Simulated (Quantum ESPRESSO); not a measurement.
# ZrO2 (Cubic zirconia): zone-centre phonons, part 2 of 5

Aim: the zone-centre modes of ZrO2 (Cubic zirconia).

Quantum ESPRESSO 7.5; DFT PBE, scalar-relativistic, plane waves, PseudoDojo norm-conserving pseudopotentials.

So far. Step 2 (A first look): A gap of 3.4 eV opens on this mesh, so the crystal is taken as an insulator; the start stands at 6.4 GPa. Step 4 (Self-consistent run for the response): The cell stands at 0.0030 GPa, close enough for phonons.

The database entry behind the starting cell differs from later determinations by our own check (about 0.5 % short), so it need not match the best structure at ambient conditions.

## 5. Linear response at Γ

At q = 0 one unit cell holds all displacements; symmetry groups them into irreducible representations that are solved one by one. The response to a field gives ε∞ and the Born charges, which polar modes need.

ph.in reads:

```
phonons
&inputph
   prefix = 'x'
   outdir = './tmp'
   fildyn = 'g.dyn'
   tr2_ph = 1.0d-18
   epsil = .true.
/
0.000000000000 0.000000000000 0.000000000000
```

Command:

```
$ OMP_NUM_THREADS=1 mpirun -n 4 ph.x -nk 4 -in ph.in > ph.out
```

The program printed:

```text
[banners, grids, parts of the stress and lines that vanish by symmetry left out]
[banner, memory and clock lines left out]
Program PHONON v.7.5

     ./tmp/x.save/

     IMPORTANT: XC functional enforced from input :
     Exchange-correlation= PBE
                           (   1   4   3   4   0   0   0)
     Any further DFT definition will be discarded
     Please, verify this is what you really want

     G-vector sticks info

     Reading collected, re-writing distributed wavefunctions in ./tmp/

     Number and degeneracy of irreps per q-point
       N         xq(1)         xq(2)         xq(3)   N irreps
       1   0.000000000   0.000000000   0.000000000       3
        3   3   3

     Calculation of q =    0.0000000   0.0000000   0.0000000

     phonons

     bravais-lattice index     =            0
     lattice parameter (alat)  =       6.8323  a.u.
     unit-cell volume          =     225.5171 (a.u.)^3
     number of atoms/cell      =            3
     number of atomic types    =            2
     kinetic-energy cut-off    =      92.0000  Ry
     charge density cut-off    =     368.0000  Ry
     convergence threshold     =      1.0E-18
     beta                      =       0.7000
     number of iterations used =            4
     Exchange-correlation= PBE
                           (   1   4   3   4   0   0   0)

     celldm(1)=    6.83227  celldm(2)=    0.00000  celldm(3)=    0.00000
     celldm(4)=    0.00000  celldm(5)=    0.00000  celldm(6)=    0.00000

     crystal axes: (cart. coord. in units of alat)
               a(1) = ( -0.7071  0.0000  0.7071 )
               a(2) = (  0.0000  0.7071  0.7071 )
               a(3) = ( -0.7071  0.7071  0.0000 )

     reciprocal axes: (cart. coord. in units 2 pi/alat)
               b(1) = ( -0.7071 -0.7071  0.7071 )
               b(2) = (  0.7071  0.7071  0.7071 )
               b(3) = ( -0.7071  0.7071 -0.7071 )

     Atoms inside the unit cell:

     Cartesian axes

     site n.  atom      mass           positions (alat units)
        1  Zr     91.2240   tau(    1) = (    0.00000    0.00000    0.00000  )
        2  O      15.9990   tau(    2) = (   -1.06066    1.06066    1.06066  )
        3  O      15.9990   tau(    3) = (   -0.35355    0.35355    0.35355  )

     Computing dynamical matrix for
                    q = (   0.0000000   0.0000000   0.0000000 )

     49 Sym.Ops. (with q -> -q+G )

     G cutoff =  435.1286  (  26813 G-vectors)     FFT grid: ( 45, 45, 45)
     number of k points=    29
                       cart. coord. in units 2pi/alat
        k(    1) = (   0.0000000   0.0000000   0.0000000), wk =   0.0039062
        k(    2) = (  -0.0883883   0.0883883  -0.0883883), wk =   0.0312500
        k(    3) = (  -0.1767767   0.1767767  -0.1767767), wk =   0.0312500
        [... further k-points left out ...]

     PseudoPot. # 1 for Zr read from file:
     ./pseudo/Zr.upf
     Pseudo is Norm-conserving + core correction, Zval = 12.0
     Using radial grid of 1622 points,  6 beta functions with:
                l(1) =   0
                l(2) =   0
                l(3) =   1
                l(4) =   1
                l(5) =   2
                l(6) =   2

     PseudoPot. # 2 for O  read from file:
     ./pseudo/O.upf
     Pseudo is Norm-conserving + core correction, Zval =  6.0
     Using radial grid of  936 points,  5 beta functions with:
                l(1) =   0
                l(2) =   0
                l(3) =   1
                l(4) =   1
                l(5) =   2

     Mode symmetry, O_h (m-3m)  point group:

     Electric field:
     Dielectric constant
     Born effective charges as d Force / d E

     Atomic displacements:
     There are    3 irreducible representations

     Representation     1      3 modes -  To be done

     Representation     2      3 modes -  To be done

     Representation     3      3 modes -  To be done

     Alpha used in Ewald sum =   2.8000

     Electric Fields Calculation

      iter #   1   av.it.:   7.7
      thresh= 1.000E-02 alpha_mix =  0.700 |ddv_scf|^2 =  2.409E-08

      iter #   2   av.it.:  14.2
      thresh= 1.552E-05 alpha_mix =  0.700 |ddv_scf|^2 =  1.632E-09

      iter #   3   av.it.:  14.0
      thresh= 4.039E-06 alpha_mix =  0.700 |ddv_scf|^2 =  1.734E-10

      iter #   4   av.it.:  14.0
      thresh= 1.317E-06 alpha_mix =  0.700 |ddv_scf|^2 =  6.054E-12

      iter #   5   av.it.:  13.5
      thresh= 2.461E-07 alpha_mix =  0.700 |ddv_scf|^2 =  9.604E-14

      iter #   6   av.it.:  14.3
      thresh= 3.099E-08 alpha_mix =  0.700 |ddv_scf|^2 =  5.774E-16

      iter #   7   av.it.:  13.2
      thresh= 2.403E-09 alpha_mix =  0.700 |ddv_scf|^2 =  6.467E-17

      iter #   8   av.it.:  13.5
      thresh= 8.042E-10 alpha_mix =  0.700 |ddv_scf|^2 =  2.098E-19

     End of electric fields calculation

          Dielectric constant in cartesian axis

          (       5.778572881      -0.000000000      -0.000000000 )
          (      -0.000000000       5.778572881       0.000000000 )
          (      -0.000000000       0.000000000       5.778572881 )

          Effective charges (d Force / dE) in cartesian axis without acoustic sum rule applied (asr)

           atom    1  Zr    Mean Z*:        5.74860
      Ex  (        5.74860        0.00000       -0.00000 )
      Ey  (        0.00000        5.74860       -0.00000 )
      Ez  (        0.00000       -0.00000        5.74860 )
           atom    2  O     Mean Z*:       -2.87414
      Ex  (       -2.87414        0.00000       -0.00000 )
      Ey  (        0.00000       -2.87414       -0.00000 )
      Ez  (       -0.00000        0.00000       -2.87414 )
           atom    3  O     Mean Z*:       -2.87414
      Ex  (       -2.87414       -0.00000       -0.00000 )
      Ey  (       -0.00000       -2.87414       -0.00000 )
      Ez  (       -0.00000       -0.00000       -2.87414 )

          Effective charges Sum: Mean:        0.00033
              0.00033        0.00000       -0.00000
              0.00000        0.00033       -0.00000
             -0.00000       -0.00000        0.00033

          Effective charges (d Force / dE) in cartesian axis with asr applied:
           atom    1  Zr    Mean Z*:        5.74849
      E*x (        5.74849        0.00000        0.00000 )
      E*y (       -0.00000        5.74849        0.00000 )
      E*z (        0.00000        0.00000        5.74849 )
           atom    2  O     Mean Z*:       -2.87425
      E*x (       -2.87425        0.00000        0.00000 )
      E*y (        0.00000       -2.87425        0.00000 )
      E*z (       -0.00000        0.00000       -2.87425 )
           atom    3  O     Mean Z*:       -2.87425
      E*x (       -2.87425       -0.00000       -0.00000 )
      E*y (       -0.00000       -2.87425       -0.00000 )
      E*z (       -0.00000       -0.00000       -2.87425 )

     Representation #   1 modes #   1   2   3

     Self-consistent Calculation

      iter #   1   av.it.:   8.2
      thresh= 1.000E-02 alpha_mix =  0.700 |ddv_scf|^2 =  7.135E-07

      iter #   2   av.it.:  14.4
      thresh= 8.447E-05 alpha_mix =  0.700 |ddv_scf|^2 =  2.074E-08

      iter #   3   av.it.:  14.2
      thresh= 1.440E-05 alpha_mix =  0.700 |ddv_scf|^2 =  5.597E-11

      iter #   4   av.it.:  14.4
      thresh= 7.481E-07 alpha_mix =  0.700 |ddv_scf|^2 =  4.738E-13

      iter #   5   av.it.:  14.2
      thresh= 6.883E-08 alpha_mix =  0.700 |ddv_scf|^2 =  5.686E-15

      iter #   6   av.it.:  14.4
      thresh= 7.541E-09 alpha_mix =  0.700 |ddv_scf|^2 =  7.382E-17

[...]
End of self-consistent calculation

     Convergence has been achieved

     Representation #   2 modes #   4   5   6

     Self-consistent Calculation

[...]
End of self-consistent calculation

     Convergence has been achieved

     Representation #   3 modes #   7   8   9

     Self-consistent Calculation

[...]
iter #   2   av.it.:  14.5
      thresh= 8.661E-05 alpha_mix =  0.700 |ddv_scf|^2 =  5.507E-08

      iter #   3   av.it.:  14.4
      thresh= 2.347E-05 alpha_mix =  0.700 |ddv_scf|^2 =  5.453E-10

      iter #   4   av.it.:  14.2
      thresh= 2.335E-06 alpha_mix =  0.700 |ddv_scf|^2 =  1.745E-12

      iter #   5   av.it.:  14.1
      thresh= 1.321E-07 alpha_mix =  0.700 |ddv_scf|^2 =  1.921E-14

      iter #   6   av.it.:  14.1
      thresh= 1.386E-08 alpha_mix =  0.700 |ddv_scf|^2 =  7.732E-16

      iter #   7   av.it.:  14.3
      thresh= 2.781E-09 alpha_mix =  0.700 |ddv_scf|^2 =  1.142E-17

      iter #   8   av.it.:  13.7
      thresh= 3.380E-10 alpha_mix =  0.700 |ddv_scf|^2 =  4.500E-19

     End of self-consistent calculation

     Convergence has been achieved

     Number of q in the star =    1
     List of q in the star:
          1   0.000000000   0.000000000   0.000000000

          Dielectric constant in cartesian axis

          (       5.778572881      -0.000000000      -0.000000000 )
          (      -0.000000000       5.778572881       0.000000000 )
          (      -0.000000000       0.000000000       5.778572881 )

          Effective charges (d Force / dE) in cartesian axis without acoustic sum rule applied (asr)

           atom    1  Zr    Mean Z*:        5.74860
      Ex  (        5.74860        0.00000       -0.00000 )
      Ey  (        0.00000        5.74860       -0.00000 )
      Ez  (        0.00000       -0.00000        5.74860 )
           atom    2  O     Mean Z*:       -2.87414
      Ex  (       -2.87414        0.00000       -0.00000 )
      Ey  (        0.00000       -2.87414       -0.00000 )
      Ez  (       -0.00000        0.00000       -2.87414 )
           atom    3  O     Mean Z*:       -2.87414
      Ex  (       -2.87414       -0.00000       -0.00000 )
      Ey  (       -0.00000       -2.87414       -0.00000 )
      Ez  (       -0.00000       -0.00000       -2.87414 )

          Effective charges Sum: Mean:        0.00033
              0.00033        0.00000       -0.00000
              0.00000        0.00033       -0.00000
             -0.00000       -0.00000        0.00033

          Effective charges (d Force / dE) in cartesian axis with asr applied:
           atom    1  Zr    Mean Z*:        5.74849
      E*x (        5.74849        0.00000        0.00000 )
      E*y (       -0.00000        5.74849        0.00000 )
      E*z (        0.00000        0.00000        5.74849 )
           atom    2  O     Mean Z*:       -2.87425
      E*x (       -2.87425        0.00000        0.00000 )
      E*y (        0.00000       -2.87425        0.00000 )
      E*z (       -0.00000        0.00000       -2.87425 )
           atom    3  O     Mean Z*:       -2.87425
      E*x (       -2.87425       -0.00000       -0.00000 )
      E*y (       -0.00000       -2.87425       -0.00000 )
      E*z (       -0.00000       -0.00000       -2.87425 )

     Diagonalizing the dynamical matrix

     q = (    0.000000000   0.000000000   0.000000000 )

 **************************************************************************
     freq (    1) =       0.012894 [THz] =       0.430107 [cm-1]
     freq (    2) =       0.012894 [THz] =       0.430107 [cm-1]
     freq (    3) =       0.012894 [THz] =       0.430107 [cm-1]
     freq (    4) =       6.574173 [THz] =     219.290819 [cm-1]
     freq (    5) =       6.574173 [THz] =     219.290819 [cm-1]
     freq (    6) =       6.574173 [THz] =     219.290819 [cm-1]
     freq (    7) =      16.503426 [THz] =     550.495038 [cm-1]
     freq (    8) =      16.503426 [THz] =     550.495038 [cm-1]
     freq (    9) =      16.503426 [THz] =     550.495038 [cm-1]
 **************************************************************************

     Mode symmetry, O_h (m-3m)  point group:

     freq (   1-   3) =          0.4  [cm-1]   --> T_1u G_15  G_4- I
     freq (   4-   6) =        219.3  [cm-1]   --> T_1u G_15  G_4- I
     freq (   7-   9) =        550.5  [cm-1]   --> T_2g G_25' G_5+ R
```

Elapsed: 3.2 min, on 4 MPI ranks of Intel Xeon Platinum 8375C at 2.90GHz (Ice Lake), shared host.

Read from the output:

```yaml
miss_of_the_charge_sum_rule: 3.20e-4 e
largest_acoustic_frequency_at_the_zone_centre_before_the_sum_rule: 0.43 cm⁻¹
highest_optical_zone_centre_mode_no_lo_to_term: 550.5 cm⁻¹
lowest_optical_zone_centre_mode: 219.3 cm⁻¹
mean_high_frequency_dielectric_constant: 5.779
largest_born_charge_in_size_third_of_the_trace: 5.749 e
```

Born charge (rows field, columns displacement), before the sum rule (e), principal values of the symmetric part by kind of site:

| atom | atoms with these values | low | middle | high | mean |
| --- | --- | --- | --- | --- | --- |
| Zr1 | 1 | 5.75 | 5.75 | 5.75 | 5.75 |
| O2 | 2 | -2.87 | -2.87 | -2.87 | -2.87 |

In full for Zr1:

```
5.75 0.00 0.00
0.00 5.75 0.00
0.00 0.00 5.75
```

High-frequency dielectric tensor:

```
5.78 0.00 0.00
0.00 5.78 0.00
0.00 0.00 5.78
```

The acoustic modes at Γ come out as far as 0.4 cm⁻¹ from zero, where they should vanish, a small numerical error; the Born charges miss their sum rule by 3.2e-4 e, which is good.

## 6. Modes with the sum rule

A rigid shift of the crystal must cost nothing, but grids and finite bases break this; the acoustic sum rule is imposed before the matrix is diagonalised again. With Born charges the intensities follow, and the static dielectric tensor.

dynmat.in reads:

```
&input
   fildyn = 'g.dyn'
   asr = 'simple'
   fileig = 'dynmat.eig'
   lperm = .true.
/
```

Command:

```
$ dynmat.x -in dynmat.in > dynmat.out
```

The program printed:

```text
[banner, memory and clock lines left out]
Program DYNMAT v.7.5

     Reading Dynamical Matrix from file g.dyn
     ...Force constants read
     ...epsilon and Z* read
     A direction for q was not specified:TO-LO splitting will be absent

     Polarizability (A^3 units)
     multiply by 0.385675 for Clausius-Mossotti correction
        12.707823   -0.000000   -0.000000
        -0.000000   12.707823    0.000000
        -0.000000    0.000000   12.707823

     IR activities are in (D/A)^2/amu units

# mode   [cm-1]    [THz]      IR
    1     -0.00   -0.0000    0.0000
    2      0.00    0.0000    0.0000
    3      0.00    0.0000    0.0000
    4    219.30    6.5744   32.1835
    5    219.30    6.5744   32.1835
    6    219.30    6.5744   32.1835
    7    550.50   16.5036    0.0000
    8    550.50   16.5036    0.0000
    9    550.50   16.5036    0.0000

Electronic dielectric permittivity tensor (relative, adimensional)
         5.778573   -0.000000   -0.000000
        -0.000000    5.778573    0.000000
        -0.000000    0.000000    5.778573

 ... with zone-center polar mode contributions
        48.488280   -0.000000   -0.000000
        -0.000000   48.488280    0.000000
        -0.000000    0.000000   48.488280

[end of the log left out, with the tail of the file of modes that dynmat.x writes under the same name]
```

It took 0.59 s on 1 thread.

Numbers from this step:

```
mean static dielectric constant : 48.49
```

Unit eigenvectors of the mass-weighted matrix after the sum rule; no LO-TO term. The modes at Γ (shares of kinetic energy by element, %):

| mode | frequency (cm⁻¹) | symmetry | Zr % | O % |
| --- | --- | --- | --- | --- |
| 1 | 0.0 | acoustic | 74 | 26 |
| 2 | 0.0 | acoustic | 74 | 26 |
| 3 | 0.0 | acoustic | 74 | 26 |
| 4 | 219.3 | T1u | 26 | 74 |
| 5 | 219.3 | T1u | 26 | 74 |
| 6 | 219.3 | T1u | 26 | 74 |
| 7 | 550.5 | T2g | 0 | 100 |
| 8 | 550.5 | T2g | 0 | 100 |
| 9 | 550.5 | T2g | 0 | 100 |

Displacements in mode 4 (219.3 cm⁻¹), the largest set to 1:
```
Zr1  0.00  0.00 -0.35
O2   0.01  0.00  1.00
O3   0.01  0.00  1.00
```

Displacements in mode 7 (550.5 cm⁻¹), the largest set to 1:
```
Zr1  0.00  0.00  0.00
O2   0.00  0.00  1.00
O3   0.00  0.00 -1.00
```

Degenerate modes summed, no LO-TO term. Infrared lines, with heights relative to the strongest:

| position (cm⁻¹) | lines merged | label | IR intensity, relative |
| --- | --- | --- | --- |
| 219 | 3 | T1u | 100 |
| 550 | 3 | T2g | 0.0 |

Static dielectric tensor (ions relaxed, fixed cell):

```
48.49  0.00  0.00
 0.00 48.49  0.00
 0.00  0.00 48.49
```

The rule moves no optical mode by more than 0.1 cm⁻¹.

[end of part 2 of 5]

[Host names and launcher messages were left out of these logs when they were recorded.]

[Logs are printed without paths, hosts, clocks, repeated set-up lines and the standing remarks that a program may print on its own settings, such as how far it seeks lower states.]

[Hosts, paths, dates, database ids (printed as entryN), source tags and the programs' standing remarks are cut or masked in the printed files.]
